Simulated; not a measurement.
# The vacancy V_O in ZnO (P6_3mc) at charge 0, part 2 of 2

How does the lattice of ZnO (P6_3mc) respond to V_O at charge 0, and which states lie at the filling edge? The model is a cell of 72 host atoms with 1 O taken out.

Plane-wave PAW DFT, r2SCAN; relaxation and single points of a defect supercell.

So far: Starting point; Geometry, r2SCAN.

**3. Single point on the relaxed structure**

Level of this step: plane-wave PAW DFT, r2SCAN; single point of a neutral defect supercell on the structure relaxed with r2SCAN; PAW set soft_1.

Defect states can disperse in a cell of this size, so the energy is taken again at a 2×2×2 shifted mesh, on the relaxed structure. This run also reports how far each state near the gap is spread.

The sampling is now a 2×2×2 shifted mesh.

The input, q0.point/input.yaml:

```yaml
crystal:
  checkpoint: "../q0.relax.run"
  host: checkpoint
basis:
  ecutwfc: 500
  xc_grid: 2
hamiltonian:
  xc: r2scan
  pseudopotentials: { kind: paw, paw: { folder: soft_1 } }
kpoints:
  mp_grid: { grid: [2, 2, 2], shift: [0.5, 0.5, 0.5] }
scf:
  occupations: { method: fermi_dirac, width: 0.01 }
  max_iter: 60
output:
  forces: true
  eigenvalues: true
  charged_corrections:
    epsilon: [5.3, 5.3, 5.34]
    static_epsilon: [10.07, 10.07, 10.93]
    defect_position: [0.555556, 0.444444, 0.439946]
  eigenstates: { localisation: true }
  populations: true
  band_densities: [{ bands: [v1, v1] }, { bands: [c1, c1] }]
  write_density: true
  write_potential: true
  volumetric_format: npy
  elf: true
checkpoint:
  read: "../q0.relax.run"
  write: "../q0.point.run"
  compress: false
  write_wavefunctions: false
  write_every: 100000
```

The run is started by

```sh
$ dft run input.yaml --threads 4 --pin off --max-ram 15073MiB --backend cpu --events-out ev --progress --plain --runs-dir out
```

Numbers of over 12 decimals in the logs are rounded to 6 here.

The program printed:

```text
[...]
crystal.checkpoint: the structure is that of <dir>, a `relax` run, at its step 6: its result, under r2scan at a charge of 0 e; 71 atoms read, 0 with a starting moment; crystal.structure_sha256 for this input is
[...]
Crystal: 71 atoms, lattice volume = 812.558 Å³
Basis set: ecut = 500 eV, 20719 PW (Γ), exchange–correlation on 144×144×150 points (8 copies of the dense FFT grid, shifted against one another)
Bands: 392, of which v1, the nominal top of the filled ones, is band 321 counted from 1 (320 counted from 0)
Symmetry: 1 space group operations
[...]
k-points: 4 of 8 (time reversal used)
[...]
Stability of the state it starts from, as read at its close in the unpolarized treatment: not read negative (Ritz values of 1 − χ₀K, real part plus size of imaginary part, from 0.99 to 1.1, by its mixing steps under no symmetry)
[...]
SCF iter   8: F=-139647.093995 eV  HF=-139647.093995 eV  |F-HF|=1.07e-8  |Δ(HF+E_count)|=   3.25e-8  Δρ=1.73e-6  dr2=2.32e-8  dr2_τ=1.02e-9  ethr=1.56e-11  ⟨swp⟩=10.8  Hψ=10095  notcnv=0
SCF 1 converged in 8 iterations: F = -139647.093995 eV  dr2 = 2.32e-8
[...]
SCF converged after 8 iterations
Free energy (F): -139647.093995 eV
[...]
Internal energy: -139647.093995 eV  (E = F + TS)
E sigma→0 (E₀):  -139647.093995 eV
Fermi energy:    8.600883 eV
[...]
--- Forces (eV/Å), atoms counted from 1 ---
  atom   1  Zn    -0.00959208     0.00251387    -0.02490317
  atom   2  Zn     0.00900871    -0.00495865    -0.00037443
  [... 25 atoms left out ...]
  atom  28  O     -0.00915040     0.00026687     0.01769139
  [... 1 atom left out ...]
  atom  30  Zn    -0.00271260    -0.04558182     0.01691983
  [... 1 atom left out ...]
  atom  32  O      0.00622607    -0.00019233    -0.02748933
  atom  33  Zn     0.00073316     0.00397206    -0.04048266
  [... 1 atom left out ...]
  atom  35  O      0.01540721    -0.02047854     0.03048160
  [... 1 atom left out ...]
  atom  37  Zn    -0.03255007     0.01609198     0.02553602
  [... 1 atom left out ...]
  atom  39  O      0.02279825    -0.00842855    -0.03349295
  [... 19 atoms left out ...]
  atom  59  O     -0.00570263     0.01092005     0.00427220
  [... 1 atom left out ...]
  atom  61  Zn     0.04438244     0.02566138     0.01137189
  [... 1 atom left out ...]
  atom  63  O      0.00127681    -0.00837777    -0.03391196
  [... 8 atoms left out ...]
  max |Σ_I F_I| component: 4.21e-3 eV/Å
--- Band table (eV) ---
[...]
[... further k-points left out ...]
--- Löwdin populations: 71 sites ---
  site symbol       q [e]
     0     Zn     10.5129
     1     Zn     10.5102
  [... 25 atoms left out ...]
    27      O      7.3275
  [... 1 atom left out ...]
    29     Zn     10.7527
  [... 1 atom left out ...]
    31      O      7.3276
    32     Zn     10.7689
  [... 1 atom left out ...]
    34      O      7.3276
  [... 1 atom left out ...]
    36     Zn     10.7518
  [... 1 atom left out ...]
    38      O      7.3276
  [... 19 atoms left out ...]
    58      O      7.3276
  [... 1 atom left out ...]
    60     Zn     10.7525
  [... 1 atom left out ...]
    62      O      7.3275
  [... 8 atoms left out ...]
  spilling = 0.009751 (of n_electrons = 642.000000)
--- Band densities, each state counted as filled ---
  window                                       electrons  max residual (eV)  cut levels
  bands: [v1, v1]                               2.000000             1.8e-9           0
  bands: [c1, c1]                               2.000000             1.1e-4           0
```

Elapsed: 3.4 min, on 4 threads of Arm Neoverse V2, shared host; peak memory 7 GiB; 13 min of CPU time.

Under r2SCAN at a 2×2×2 shifted mesh the largest force component on this structure is 0.05 eV/Å.

From eigenstates.tsv, first k-point; energies on the run's zero. The participation number counts the atoms that a state is spread over, of 71; bands count from 0.

| spin | band | energy (eV) | occupation | participation | largest share on | share |
| --- | --- | --- | --- | --- | --- | --- |
| both | 315 | 7.015 | 2.00 | 54.5 | O46 | 0.03 |
| both | 316 | 7.038 | 2.00 | 55.8 | O16 | 0.03 |
| both | 317 | 7.069 | 2.00 | 51.4 | O38 | 0.04 |
| both | 318 | 7.173 | 2.00 | 57.3 | O54 | 0.03 |
| both | 319 | 7.265 | 2.00 | 55.7 | O23 | 0.03 |
| both | 320 | 7.421 | 2.00 | 22.7 | Zn33 | 0.09 |
| both | 321 | 10.175 | 0.00 | 63.7 | Zn61 | 0.04 |
| both | 322 | 10.810 | 0.00 | 44.4 | Zn37 | 0.07 |
| both | 323 | 10.879 | 0.00 | 43.3 | Zn30 | 0.06 |
| both | 324 | 11.527 | 0.00 | 49.4 | Zn61 | 0.05 |
| both | 325 | 11.684 | 0.00 | 42.0 | Zn33 | 0.07 |

Under r2SCAN at the first k-point of a 2×2×2 shifted mesh, the highest filled state is spread over 23 of 71 atoms, and the lowest empty one, 2.75 eV above it, is spread over 64 of 71 atoms.

Valence electrons by atom (Löwdin), nearest atoms first, with the excess over far atoms of the same element, which can also hold differences between inequivalent host sites (the log counts sites from 0):

| atom | distance from the centre (Å) | electrons | excess |
| --- | --- | --- | --- |
| Zn33 | 1.64 | 10.769 | 0.259 |
| Zn61 | 1.67 | 10.752 | 0.243 |
| Zn37 | 1.69 | 10.752 | 0.242 |
| Zn30 | 1.69 | 10.753 | 0.243 |
| O59 | 3.06 | 7.328 | 0.004 |
| O63 | 3.07 | 7.328 | 0.004 |
| O28 | 3.07 | 7.328 | 0.004 |
| O35 | 3.07 | 7.328 | 0.004 |

Smooth density of the highest filled band in the ac plane at fractional y = 0.444, through the centre, with atoms of Zn and O within 0.45 Å of it.

Ten steps, logarithmic in the rise over the least value, from '0' (-0.01 × 1e-2 Å⁻³) to '9' (6.36 × 1e-2 Å⁻³), each cell a mean:
```
100146763100147763100257753
100258874100248863100258863
000135432000135642000134442
000011100000012211000001110
000023300000024410000123300
111148962110148861011158961
333116862232115752232126852
343100211344211222443101211
232100001233101111232000001
000000000111233433210000000
111100000034566666542000001
222233132145677877653132232
212368775146788887653378775
212469885146788888653379885
111244353135778887642244343
000010010024666666531011001
000023310002459975310023310
010147861121138962111147851
232125651233215632332115651
333100000233223322332000001
121000000221001110111000000
000000000110000000011000000
011000000121001100111000000
122012321122023431122012221
```
Columns run along a (9.6 Å), rows up along c (10.3 Å). Atoms in or near the plane, at fractional coordinates: Zn at (0.22, 0.25), O at (0.23, 0.44), Zn at (0.22, 0.75), O at (0.22, 0.94), Zn at (0.55, 0.28), Zn at (0.55, 0.75), O at (0.55, 0.94), Zn at (0.89, 0.25), O at (0.88, 0.44), Zn at (0.89, 0.75), O at (0.89, 0.94).

Smooth density of the lowest empty band in the ac plane at fractional y = 0.444, through the centre, with atoms of Zn and O within 0.45 Å of it.

Ten steps, logarithmic in the rise over the least value, from '0' (0.04 × 1e-2 Å⁻³) to '9' (3.44 × 1e-2 Å⁻³), each cell a mean:
```
343148861233147862233148871
233159972232158973133148972
233115531233125541233225540
343321123333320012333321123
433443224333332323333432234
322335533222324532222334533
101223322111123322111223322
011133221111123321111123332
111233332111122222111123332
333333222222333333322222333
444321112334444444443221123
344313421344555555543213421
233148961244566666543137972
133159961245566666553038982
233226640234566665543126750
344321112234555555433221112
444443223323437853333332234
333435523212227842212324534
111233422111233432111223433
111234432121133432111234443
211234442111123322112234443
333344333332222222333334443
454432123444321113444432223
454302311344201101344302311
```
Columns run along a (9.6 Å), rows up along c (10.3 Å). Atoms in or near the plane, at fractional coordinates: Zn at (0.22, 0.25), O at (0.23, 0.44), Zn at (0.22, 0.75), O at (0.22, 0.94), Zn at (0.55, 0.28), Zn at (0.55, 0.75), O at (0.55, 0.94), Zn at (0.89, 0.25), O at (0.88, 0.44), Zn at (0.89, 0.75), O at (0.89, 0.94).

Valence density in the ac plane at fractional y = 0.444, through the centre, with atoms of Zn and O within 0.45 Å of it. It is the smooth field of the valence electrons, not physical close to the nuclei.

Ten steps, logarithmic in the rise over the least value, from '_' (0 e/Å³) to '@' (28 e/Å³), each cell a mean:
```
........--++**++::........--++**++::........--++**==::
..____..==****++--..____..==****++::..____..==****++::
______..::====--..______..::====--..______..::====--..
________..::::::..________..::::::..________..::::..__
________::==++--..________::++**==..________::==++--..
..____..==%%@@##::..____..==@@@@##::..____..==@@@@**::
........--##%%**::........--##%%++::........==%%%%++::
..........----::............::::::............----::..
__....______________....____________......____________
______________________________________________________
____________________......__________....______________
..........::--::......::....______..::::....::----::..
........--++**++--....::....____....::::..::==****==::
______..--****++--........................::==****++::
________::====--::________........________..::====--..
________..::::::..________::--==::..________..::::..__
________::++++==..______..==%%@@**::________::++++--..
..____..==%%@@##::........==%%@@**::........==@@@@##::
........--##%%++::........::--==--..........--##%%++::
..........::--::..........____..____..........::--::..
__....______________....______________..______________
______________________________________________________
____________________....______________....____________
..........::--::............----::............::--::..
```
Columns run along a (9.6 Å), rows up along c (10.3 Å). Atoms in or near the plane, at fractional coordinates: Zn at (0.22, 0.25), O at (0.23, 0.44), Zn at (0.22, 0.75), O at (0.22, 0.94), Zn at (0.55, 0.28), Zn at (0.55, 0.75), O at (0.55, 0.94), Zn at (0.89, 0.25), O at (0.88, 0.44), Zn at (0.89, 0.75), O at (0.89, 0.94).

From the caveats of place-levels on the r2SCAN run of this state at a 2×2×2 shifted mesh, each cut to its opening words:

- charge 0: its displacements don't fall off away from the defect: farther atoms stand 0.021 Å off the host's places

**4. Results**

| Quantity | Value |
| --- | --- |
| charge | 0 |
| total moment | none, the run has no spin polarisation |
| energy gained in the first finished relaxation of this state as set up | 1.93 eV, from the randomly displaced start |
| largest displacement from the ideal sites | 0.31 Å |
| atoms nearest to the centre | Zn 1.64, Zn 1.67, Zn 1.69, Zn 1.69, O 3.06, O 3.07, O 3.07, O 3.07, O 3.08, O 3.08, O 3.12, O 3.13 Å |
| highest filled state at the first k-point | spread over 23 of 71 atoms |
| lowest empty state at the first k-point | 2.75 eV above it, spread over 64 of 71 atoms |

At charge 0 the cell relaxes by 1.93 eV from its start (a figure that depends in part on that start) in its first finished relaxation; after the last one (r2SCAN) atoms stand up to 0.31 Å from the ideal sites; at the first k-point the highest filled state is spread over 23 of 71 atoms and the lowest empty one lies 2.75 eV above it. place-levels (r2SCAN) holds charge 0 at 0 μB, and puts (+1/0) at 0.00 eV (no change of the lowest state) and (0/−1) at 1.34 eV (with band filling) above the valence top, with a gap of 1.30 eV. The energy fell by 1.930 eV from the randomly displaced start; against the sites as typed, Zn33 ends farthest off, by 0.31 Å, once the mean shift is taken out. Limits: r2SCAN makes the gap too small and tends to spread out bound carriers.

[Logs are printed without paths, hosts, clocks, repeated set-up lines and the standing remarks that a program may print on its own settings, such as how far it seeks lower states.]

[Hosts, paths, dates, database ids (printed as entryN), source tags and the programs' standing remarks are cut or masked in the printed files.]

[A defect's name tells the site on which it was built; relaxed atoms can leave that site.]

[For some hosts the program warned that the k-mesh of the response run may be too coarse for force constants and the static dielectric constant; such warnings are not shown here.]
